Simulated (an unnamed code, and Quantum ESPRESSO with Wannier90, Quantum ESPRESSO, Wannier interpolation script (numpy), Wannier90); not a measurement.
## Do two codes agree on the Hall response of InTe?

Aim: run one cell of InTe through two programs and see how far the Hall conductivities agree.

Program: unnamed code, and Quantum ESPRESSO with Wannier90. Level of theory: PBE, plane waves, spinors with spin–orbit coupling; Wannier interpolation. Results are calculated unless marked as measured.

## Step 1: The starting structure

The structure is cubic, space group Fm-3m (No. 225). Conventional cell: a = 6.160 Å, b = 6.160 Å, c = 6.160 Å, α = 90.00°, β = 90.00°, γ = 90.00°. In has 6 Te at 3.08 Å nearest. Te has 6 In at 3.08 Å nearest. Farther neighbours and most contacts between anions are not listed.

The cell is taken from the Crystallography Open Database. 

## Step 2: SCF on spinors, the unnamed code

Without spin–orbit coupling the spin Hall conductivity of a non-magnetic crystal vanishes, so the run uses two-component states. It also sets the energy scale for the windows of the Wannier step. A path through the zone is solved too, as a test for the model.

input.yaml reads:

```yaml
crystal:
  lattice:
    - [0.0, 3.08, 3.08]
    - [3.08, 0.0, 3.08]
    - [3.08, 3.08, 0.0]
  atoms:
    - { symbol: In, position: [0.0, 0.0, 0.0] }
    - { symbol: Te, position: [0.5, 0.5, 0.5] }
kpoints:
  mp_grid: { grid: [6, 6, 6] }
  band_path:
    path:
      - [0.0, 0.0, 0.0]
      - [0.5, 0.0, 0.5]
      - [0.625, 0.25, 0.625]
      - [0.375, 0.375, 0.75]
      - [0.0, 0.0, 0.0]
      - [0.5, 0.5, 0.5]
    npoints: 15
scf:
  occupations: { method: fermi_dirac, width: 0.05 }
  n_extra_bands: 9
  max_iter: 120
  lower_state_search: "off"
hamiltonian:
  xc: pbe
  pseudopotentials: { kind: paw_fr, paw: { folder: soft_1 } }
magnetization:
  noncollinear: true
  spin_orbit: true
output:
  write_bands: true
  eigenvalues: true
checkpoint:
  write: ck
```

Command:

```console
dft run input.yaml --threads 4 --pin off --max-ram 9216MiB --backend cpu --events-out ev --progress --plain --runs-dir out
```

Numbers of over 12 decimals in the logs are rounded to 6 here.

The program printed:

```text
scf.n_extra_bands = 9 over 29 filled bands (N_el = 29.0): the run solves 38 bands
Engine: dft, x86_64-unknown-linux-gnu
Pseudopotentials: kind: paw_fr
Pseudopotential: In, paw, valence charge 13, recommended cutoff 420 eV (normal), soft_1/In.paw
Pseudopotential: Te, paw, valence charge 16, recommended cutoff 420 eV (normal), soft_1/Te.paw
Functional definition: PBE
  parameter kappa = 0.804
[...]
k-point 0: bands = [... 25 lower, 7.7364, 8.5806, 8.5806, 8.5806, 8.5806, 14.7622, 14.7622, 15.4837, ... 5 higher]
  k-point 1: bands = [... 25 lower, 7.9967, 8.6111, 8.6111, 9.9824, 9.9824, 13.5432, 13.5432, 14.0029, ... 5 higher]
  k-point 2: bands = [... 25 lower, 8.1322, 8.7235, 8.7235, 10.8742, 10.8742, 12.2431, 12.2431, 12.6142, ... 5 higher]
  k-point 15: bands = [... 25 lower, 5.0444, 6.0012, 6.0012, 9.1801, 9.1801, 13.7378, 13.7378, 14.0078, ... 5 higher]
[key lines of the parts left out:]
SCF converged after 6 iterations
Magnetization: |M| = 0.0000 μB,  M = (+0.0000, +0.0000, +0.0000) μB
Free energy (F): -12583.113280 eV
Fermi energy:    9.780825 eV
```

Wall time 4.2 s (4 threads of Intel Xeon Platinum 8488C (Sapphire Rapids), shared host); peak memory 0.55 GiB; 15 s of CPU time.

Numbers from this step:

```yaml
fermi_energy: 9.781 eV
```

The run, held to time reversal, converged; its Fermi energy lies at 9.78 eV on this program's zero.

## Step 3: The Wannier set

The dense sums are done on a tight-binding model made from this coarse mesh. The frozen window covers the Fermi energy, where the model has to be best; the outer window reaches high to give the trial orbitals states to project on.

Trial orbitals: In 5s, In 5p, Te 5s and Te 5p (16 spinor functions). The windows are counted from the Fermi energy of the run before: outer to 12.4 eV above it, frozen to 1.9 eV.

input.yaml, the sections that differ from step 2:

```yaml
kpoints:
  mp_grid: { grid: [6, 6, 6] }
checkpoint:
  read: ck
output:
  wannier:
    kmesh: [4, 4, 4]
    projections:
      - { species: In, l: s, shell: 5 }
      - { species: In, l: p, shell: 5 }
      - { species: Te, l: s, shell: 5 }
      - { species: Te, l: p, shell: 5 }
    seedname: w
    disentanglement: { window: [-2.83, 22.17], frozen_window: [-2.83, 11.73] }
# crystal, scf, hamiltonian, magnetization: as in step 2
```

The program printed:

```text
[...]
Crystal: 2 atoms, lattice volume = 58.436 Å³
Basis set: ecut = 420 eV, 1139 PW (Γ)
Bands: 38, of which v1, the nominal top of the filled ones, is band 29 counted from 1 (28 counted from 0)
Symmetry: 48 space group operations + 48 with time reversal
[...]
k-points: 16 of 216
Projection manifold: j_resolved (fully-relativistic pseudo-atomic orbitals)
[...]
k-point 0: bands = [... 25 lower, 7.7364, 8.5806, 8.5806, 8.5806, 8.5806, 14.7622, 14.7622, 15.4837, ... 5 higher]
  k-point 1: bands = [... 25 lower, 7.9967, 8.6111, 8.6111, 9.9824, 9.9824, 13.5433, 13.5433, 14.0029, ... 5 higher]
  k-point 2: bands = [... 25 lower, 8.1322, 8.7235, 8.7235, 10.8742, 10.8742, 12.2431, 12.2431, 12.6143, ... 5 higher]
  k-point 15: bands = [... 25 lower, 5.0445, 6.0012, 6.0012, 9.1801, 9.1801, 13.7379, 13.7379, 14.0079, ... 5 higher]
[key lines of the parts left out:]
SCF converged after 3 iterations
Magnetization: |M| = 0.0000 μB,  M = (+0.0000, +0.0000, +0.0000) μB
Free energy (F): -12583.113280 eV
Fermi energy:    9.780865 eV
```

The job ended after 7.1 s (4 threads; peak memory 0.6 GiB).

The run wrote the overlaps, projections and energies for the next step.

## Step 4: Sums over the zone

The spin Berry curvature peaks sharply where spin–orbit coupling splits states near the Fermi energy, so the sum is repeated on finer meshes, and a temperature smooths the occupation step.

A script picks the subspace from the projections, lowers the spread by a short descent, and takes spin and orbital operators from the orthonormalised projections. Pairs of states closer than 0.02 eV are damped in the spin and orbital sums (the key broadening serves the optics alone). Meshes are rounded to multiples of the Wannier mesh, and the results are averaged over the point group, which imposes its zeros and equalities. The tops of the windows are set anew from the energies on the Wannier mesh. 

berry.in reads:

```
seed = w
model = projections
fermi_energy = 9.78082
temperature = 300
threads = 4
electrons = 9
meshes = 28 28 28  60 60 60  88 88 88
reduce_mesh = true
outer_window = -2.83 19.89
frozen_window = -2.83 11.98
subspace_iterations = 15
spread_steps = 150
start = atomic
broadening = 0.05
bands_file = bands.tsv
path = 0 0 0  0.5 0 0.5  0.625 0.25 0.625  0.375 0.375 0.75  0 0 0  0.5 0.5 0.5
check_window = 1.5
```

Command:

```console
python berry.py berry.in
```

The program printed:

```text
Wannier interpolation of Berry-phase quantities

 bands 50, functions 16, k-points 64 (4 4 4), neighbours 8
 states in the outer window: 18 to 28; frozen: 10 to 12
 subspace: Omega_I = 27.5247 A^2 after 12 iterations; least singular value of the projections 4.25e-01; spread descent 14 steps; share on the trial orbitals 0.9983
 total spread 39.4230 A^2
   n      centre (A)                     spread (A^2)
   1    0.0000    0.0000    0.0000     1.8527
   2    0.0000    0.0000    0.0000     1.8527
   3    0.0000    0.0000    0.0000     3.2331
   4    0.0000    0.0000    0.0000     3.2331
   5    0.0000    0.0000    0.0000     3.2332
   6    0.0000    0.0000    0.0000     3.2332
[...]
sums are averaged over 96 operations of the point group (48 with time reversal)
 Fermi level of the model for 9 electrons at 300 K: 9.9480 eV (+167 meV from the typed one)

 bands on the path within 1.5 eV of the Fermi level: miss against the run's own, r.m.s. 16.4 meV, largest 52 meV (332 levels)
 model ready after 2 s

 anomalous Hall conductivity at the Fermi level (S/cm)
   mesh            T = 0: yz          zx          xy    |  T: yz          zx          xy       seconds   points summed
   28   28   28          0.0         0.0         0.0  |         0.0         0.0         0.0       3.2     21952
   60   60   60          0.0         0.0         0.0  |         0.0         0.0         0.0       1.2      7680
   88   88   88          0.0         0.0         0.0  |         0.0         0.0         0.0       3.1     20992
 mesh 28 28 28: spin Hall z:xy x:yz y:zx      61.0      61.0      61.0; orbital    -615.2    -615.2    -615.2; Nernst   0.000   0.000   0.000
 mesh 60 60 60: spin Hall z:xy x:yz y:zx      60.8      60.8      60.8; orbital    -615.4    -615.4    -615.4; Nernst   0.000   0.000   0.000
 mesh 88 88 88: spin Hall z:xy x:yz y:zx      60.8      60.8      60.8; orbital    -615.4    -615.4    -615.4; Nernst   0.000   0.000   0.000
 largest part removed by the averaging on the shifted mesh 28 28 28 (noise of model and mesh): ahc 0, shc 0, ohc 1

 at the Fermi level, T = 300 K: states below 9.000, density of states 0.884 /eV a cell
[...]
plasma energies xx yy zz (eV):    6.771    6.771    6.771
[...]
spin Hall conductivity ((hbar/e) S/cm); rows current, columns field
   x         0.0        0.0        0.0
             0.0        0.0       60.8
             0.0      -60.8        0.0
   y         0.0        0.0      -60.8
             0.0        0.0        0.0
            60.8        0.0        0.0
   z         0.0       60.8        0.0
           -60.8        0.0        0.0
             0.0        0.0        0.0
 orbital (atom-centred) Hall conductivity ((hbar/e) S/cm); rows current, columns field
   x         0.0        0.0        0.0
             0.0        0.0     -615.4
             0.0      615.4        0.0
   y         0.0        0.0      615.4
             0.0        0.0        0.0
          -615.4        0.0        0.0
   z         0.0     -615.4        0.0
           615.4        0.0        0.0
             0.0        0.0        0.0
[...]
done after 10 s
```

Run time: 9.9 s. Hardware: 4 threads; peak memory 0.15 GiB; 34 s of CPU time.

Counting electrons on the dense mesh moves the Fermi energy by +167 meV from the typed one; the mesh and smearing of the self-consistent run and the miss of the model all enter. All sums of the script use the moved value.

The model follows the run's bands within 1.5 eV of the Fermi energy to 16 meV r.m.s. and 52 meV at worst, inside the 50 and 400 meV that were set as limits.

On the meshes from coarse to fine the spin Hall component z:xy at 300 K reads 61, 61 and 61 (hbar/e) S/cm. The last step changes it by under 1 %, so at the Fermi energy the sum has settled for this model.

T = 300 K, mesh [88, 88, 88]. The spin Hall conductivity, z:xy = x:yz = y:zx by shift of the Fermi energy, zero at the neutral filling:

shift of the Fermi energy (eV), spin Hall conductivity, z:xy = x:yz = y:zx ((hbar/e) S/cm) and a bar from the least value:
```
    -1.50        269 ############
    -1.35         99 ##
    -1.20         63 
    -1.05         65 
    -0.95         66 
    -0.80         66 
    -0.65         65 
    -0.50         63 
    -0.35         62 
    -0.20         61 
    -0.05         60 
     0.00         61 
     0.05         61 
     0.20         67 
     0.35         79 #
     0.50         92 ##
     0.65        110 ###
     0.80        137 ####
     0.95        180 #######
     1.05        229 ##########
     1.20        417 #####################
     1.35        572 ##############################
     1.50        464 ########################
```

## Step 5: The state with spin–orbit coupling, Quantum ESPRESSO

The second program starts from the same cell.

scf.in reads:

```
&control
  calculation = 'scf', prefix = 'w', outdir = './tmp', pseudo_dir = './pseudo'
/
&system
  ibrav = 0, nat = 2, ntyp = 2
  ecutwfc = 54
  occupations = 'smearing', smearing = 'fd', degauss = 0.003675
  nbnd = 39
  noncolin = .true., lspinorb = .true.
/
&electrons
  conv_thr = 1e-09, mixing_beta = 0.4, mixing_mode = 'local-TF', electron_maxstep = 100
/
CELL_PARAMETERS angstrom
 0.00000000 3.08000000 3.08000000
 3.08000000 0.00000000 3.08000000
 3.08000000 3.08000000 0.00000000
ATOMIC_SPECIES
 In 1.0 In.upf
 Te 1.0 Te.upf
ATOMIC_POSITIONS crystal
 In 0.00000000 0.00000000 0.00000000
 Te 0.50000000 0.50000000 0.50000000
K_POINTS automatic
 6 6 6 0 0 0
```

Command:

```console
OMP_NUM_THREADS=1 mpirun -n 4 pw.x -nk 4 -in scf.in > scf.out
```

The program printed:

```text
[excerpt: banner, timings and solver notes left out]
Program PWSCF v.7.5 starts
     bravais-lattice index     =            0
     lattice parameter (alat)  =       8.2312  a.u.
     unit-cell volume          =     394.3472 (a.u.)^3
     number of atoms/cell      =            2
     number of atomic types    =            2
     number of electrons       =        29.00
     number of Kohn-Sham states=           39
[...]
Called by electrons:
     Called by c_bands:
     Called by *egterg:
     Called by h_psi:
     General routines
     Parallel routines
=------------------------------------------------------------------------------=
   JOB DONE.
=------------------------------------------------------------------------------=
=------------------------------------------------------------------------------=
   JOB DONE.
=------------------------------------------------------------------------------=
[key lines of the parts left out:]
!    total energy              =    -342.42348560 Ry
the Fermi energy is    10.0520 ev
convergence has been achieved in  10 iterations
```

Read from the output:

```yaml
fermi_energy: 10.05 eV
```

The run, held to time reversal, converged; its Fermi energy lies at 10.05 eV on this program's zero.

## Step 6: Non-self-consistent run

This interface needs every point of a uniform mesh, without symmetry, and many empty states for the outer window.

nscf.in reads:

```
&control
  calculation = 'nscf', prefix = 'w', outdir = './tmp', pseudo_dir = './pseudo', verbosity = 'low'
/
&system
  ibrav = 0, nat = 2, ntyp = 2
  ecutwfc = 54
  occupations = 'smearing', smearing = 'fd', degauss = 0.003675
  nbnd = 46
  noncolin = .true., lspinorb = .true.
  nosym = .true., noinv = .true.
/
&electrons
  conv_thr = 1e-09, mixing_beta = 0.4, mixing_mode = 'local-TF', electron_maxstep = 100, diago_full_acc = .true.
/
CELL_PARAMETERS angstrom
 0.00000000 3.08000000 3.08000000
 3.08000000 0.00000000 3.08000000
 3.08000000 3.08000000 0.00000000
ATOMIC_SPECIES
 In 1.0 In.upf
 Te 1.0 Te.upf
ATOMIC_POSITIONS crystal
 In 0.00000000 0.00000000 0.00000000
 Te 0.50000000 0.50000000 0.50000000
K_POINTS crystal
64
 0.0000000000 0.0000000000 0.0000000000 0.01562500
 0.0000000000 0.0000000000 0.2500000000 0.01562500
 0.0000000000 0.0000000000 0.5000000000 0.01562500
 ... (the rest of the uniform mesh)
```

Command:

```console
OMP_NUM_THREADS=1 mpirun -n 4 pw.x -nk 4 -in nscf.in > nscf.out
```

The program printed:

```text
[excerpt: banner, timings and solver notes left out]
[banner, memory and clock lines left out]
     bravais-lattice index     =            0
     lattice parameter (alat)  =       8.2312  a.u.
     unit-cell volume          =     394.3472 (a.u.)^3
     number of atoms/cell      =            2
     number of atomic types    =            2
     number of electrons       =        29.00
     number of Kohn-Sham states=           46
     kinetic-energy cutoff     =      54.0000  Ry
     charge density cutoff     =     216.0000  Ry
[...]
-26.2791 -26.2791  -5.0292  -5.0292  -5.0194  -5.0194  -4.1908  -4.1908
    -4.1696  -4.1696  -4.1547  -4.1547  -1.9338  -1.9338   4.9591   4.9591
     8.3292   8.3292   8.9301   8.9301  10.8229  10.8229  13.1012  13.1012
    13.5346  13.5346  13.5537  13.5537  16.2997  16.2997  17.1317  17.1317
    17.1318  17.1318  21.2803  21.2803  21.6600  21.6600
     the Fermi energy is     9.5550 ev
     (compare with:    10.0520 eV, computed in scf)
     XML data file, pseudopotentials, collected wavefunctions
```

## Step 7: The interface to Wannier90

Overlaps between neighbouring points give spreads and the position operator; the spin matrices serve the spin current.

pw2wan.in reads:

```
&inputpp
  outdir = './tmp', prefix = 'w', seedname = 'w'
  write_mmn = .true., write_amn = .true., write_spn = .true., spn_formatted = .true.
/
```

Command:

```console
OMP_NUM_THREADS=1 mpirun -n 4 pw2wannier90.x -in pw2wan.in > pw2wannier90.out
```

The program printed:

```text
[excerpt: banner, timings and solver notes left out]
[banner, memory and clock lines left out]
     Reading nscf_save data
     ./tmp/w.save/
     IMPORTANT: XC functional enforced from input :
     Exchange-correlation= PBE
                           (   1   4   3   4   0   0   0)
     Any further DFT definition will be discarded
     Please, verify this is what you really want
     Reading collected, re-writing distributed wavefunctions
      Spin CASE ( non-collinear )
  Wannier mode is: standalone
  -----------------
  *** Reading nnkp
  -----------------
[...]
0.000000    0.000000    0.000000  1  1  1    1.000000
[... cut ...]
  *** Compute  A projections
  Number of local k points =       64
  AMN calculated
  ---------------
  *** Compute  M
  ---------------
  Number of local k points =       64
  MMN calculated
  ------------------
  *** Compute  Spin
  ------------------
  Number of local k points =       64
  SPIN calculated
  *** Orbital terms are not computed
  *** SHC terms are not computed
  ----------------
  *** Write bands
  ----------------
  *** Plot info is not printed
  *** Parity info is not printed
  ------------
  *** Stop pp
  ------------
     Internal routines:
     Internal routines:
```

## Step 8: Wannier90

Wannier90 first disentangles the subspace, then fixes the gauge.

w.win reads:

```
num_wann = 16
num_bands = 26
exclude_bands = 1-20
dis_win_max = 18.28
dis_froz_max = 12.26
dis_num_iter = 200
dis_conv_tol = 1e-7
dis_mix_ratio = 0.8
num_iter = 200
conv_tol = 1e-6
conv_window = 4
num_print_cycles = 50
guiding_centres = true
spinors = true
spn_formatted = true
write_u_matrices = true
begin projections
f=0.000000,0.000000,0.000000:s;p
f=0.500000,0.500000,0.500000:s;p
end projections
begin unit_cell_cart
ang
 0.00000000 3.08000000 3.08000000
 3.08000000 0.00000000 3.08000000
 3.08000000 3.08000000 0.00000000
end unit_cell_cart
begin atoms_frac
In 0.00000000 0.00000000 0.00000000
Te 0.50000000 0.50000000 0.50000000
end atoms_frac
mp_grid = 4 4 4
begin kpoints
 0.0000000000 0.0000000000 0.0000000000
 0.0000000000 0.0000000000 0.2500000000
 0.0000000000 0.0000000000 0.5000000000
 ... (the rest of the uniform mesh)
end kpoints
```

Command:

```console
OMP_NUM_THREADS=1 mpirun -n 4 wannier90.x w > wannier90.out
```

The program printed:

```text
[excerpt: banners, tables of k-points and intermediate centres left out]
                                    SYSTEM
                                    ------
                              Lattice Vectors (Ang)
                    a_1     0.000000   3.080000   3.080000
                    a_2     3.080000   0.000000   3.080000
                    a_3     3.080000   3.080000   0.000000
                   Unit Cell Volume:      58.43622  (Ang^3)
                        Reciprocal-Space Vectors (Ang^-1)
                    b_1    -1.019998   1.019998   1.019998
[...]
 All done: wannier90 exiting
```

Numbers from this step:

```
gauge-invariant spread : 32.70 Å²
diagonal spread        : 0.01001 Å²
off-diagonal spread    : 16.43 Å²
total spread           : 49.14 Å²
```

Interpolated by postw90 (geninterp) along a path through the zone, the model misses the run's bands near the Fermi energy by 50 meV r.m.s. (237 meV at most).

[end of part 1 of 2]

[Logs and program files are shortened in this print: banners, set-up blocks, solver, clock and traceback lines can be left out without a mark of their own.]

[Logs are printed without paths, hosts, clocks, repeated set-up lines and the standing remarks that a program may print on its own settings, such as how far it seeks lower states.]

[Hosts, paths, dates, database ids (printed as entryN), source tags and the programs' standing remarks are cut or masked in the printed files.]

[Where a cell is said to come from a database of computed structures, the database is the Materials Project.]

[Lattice constants of own cells that a recipe calls measured were typed without a cited source.]
